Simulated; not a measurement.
# Calculated records

```
! title: Heat carried by phonons in BN (F-43m)
! method: DFT LDA, scalar-relativistic, plane waves, PAW; PAW set soft_1
! program: unnamed code
! settings of one run: cutoff 420 eV, 12×12×12 k-mesh, fixed occupations, search for lower states off, third order supercell 4×4×4, pair cutoff 4.8 Å, distances inside cutoff 7, atoms in the supercell 128, q-mesh of the transport sums 29×29×29, isotopes natural, dipole term asked on, 4×4×4 supercell, PAW set soft 1
! cost: 5 runs, 10 min in all on 1 × NVIDIA GB200 with 18 threads of Arm Neoverse V2, shared host (the runs of this entry)
! notes: The program’s warnings: phonon interpolation lacks quadrupole term and rigid motions undeclared. A measured thermal conductivity near room temperature is 760 W/m/K (arXiv:1611.05714); the calculated 806 W/m/K differs by +6 %. Part of this agreement may be a cancellation, since four-phonon scattering and the shift of frequencies with temperature are both left out, and a relaxation-time value usually lies below the full solution. The conductivities include the coherence part between close branches; the shares for grains, isotopes, branches and paths are of the relaxation-time populations alone. [rest of the remark cut]
! highest frequency: 1296 cm⁻¹
! Debye temperature from the second moment: 1665 K
! κ at 300 K (relaxation time): 805.5 W/m/K
! mean free path at half of κ: 318 nm
! share of κ above the three lowest branches: 0.002
CELL_PARAMETERS angstrom
0.00000 1.78993 1.78993
1.78993 0.00000 1.78993
1.78993 1.78993 0.00000
ATOMIC_POSITIONS crystal
B 0.00000 0.00000 0.00000
N 0.75000 0.75000 0.75000
```

[Logs are printed without paths, hosts, clocks, repeated set-up lines and the standing remarks that a program may print on its own settings, such as how far it seeks lower states.]

[Hosts, paths, dates, database ids (printed as entryN), source tags and the programs' standing remarks are cut or masked in the printed files.]

[A step with changed settings may run another functional than the one named; its input shows which.]
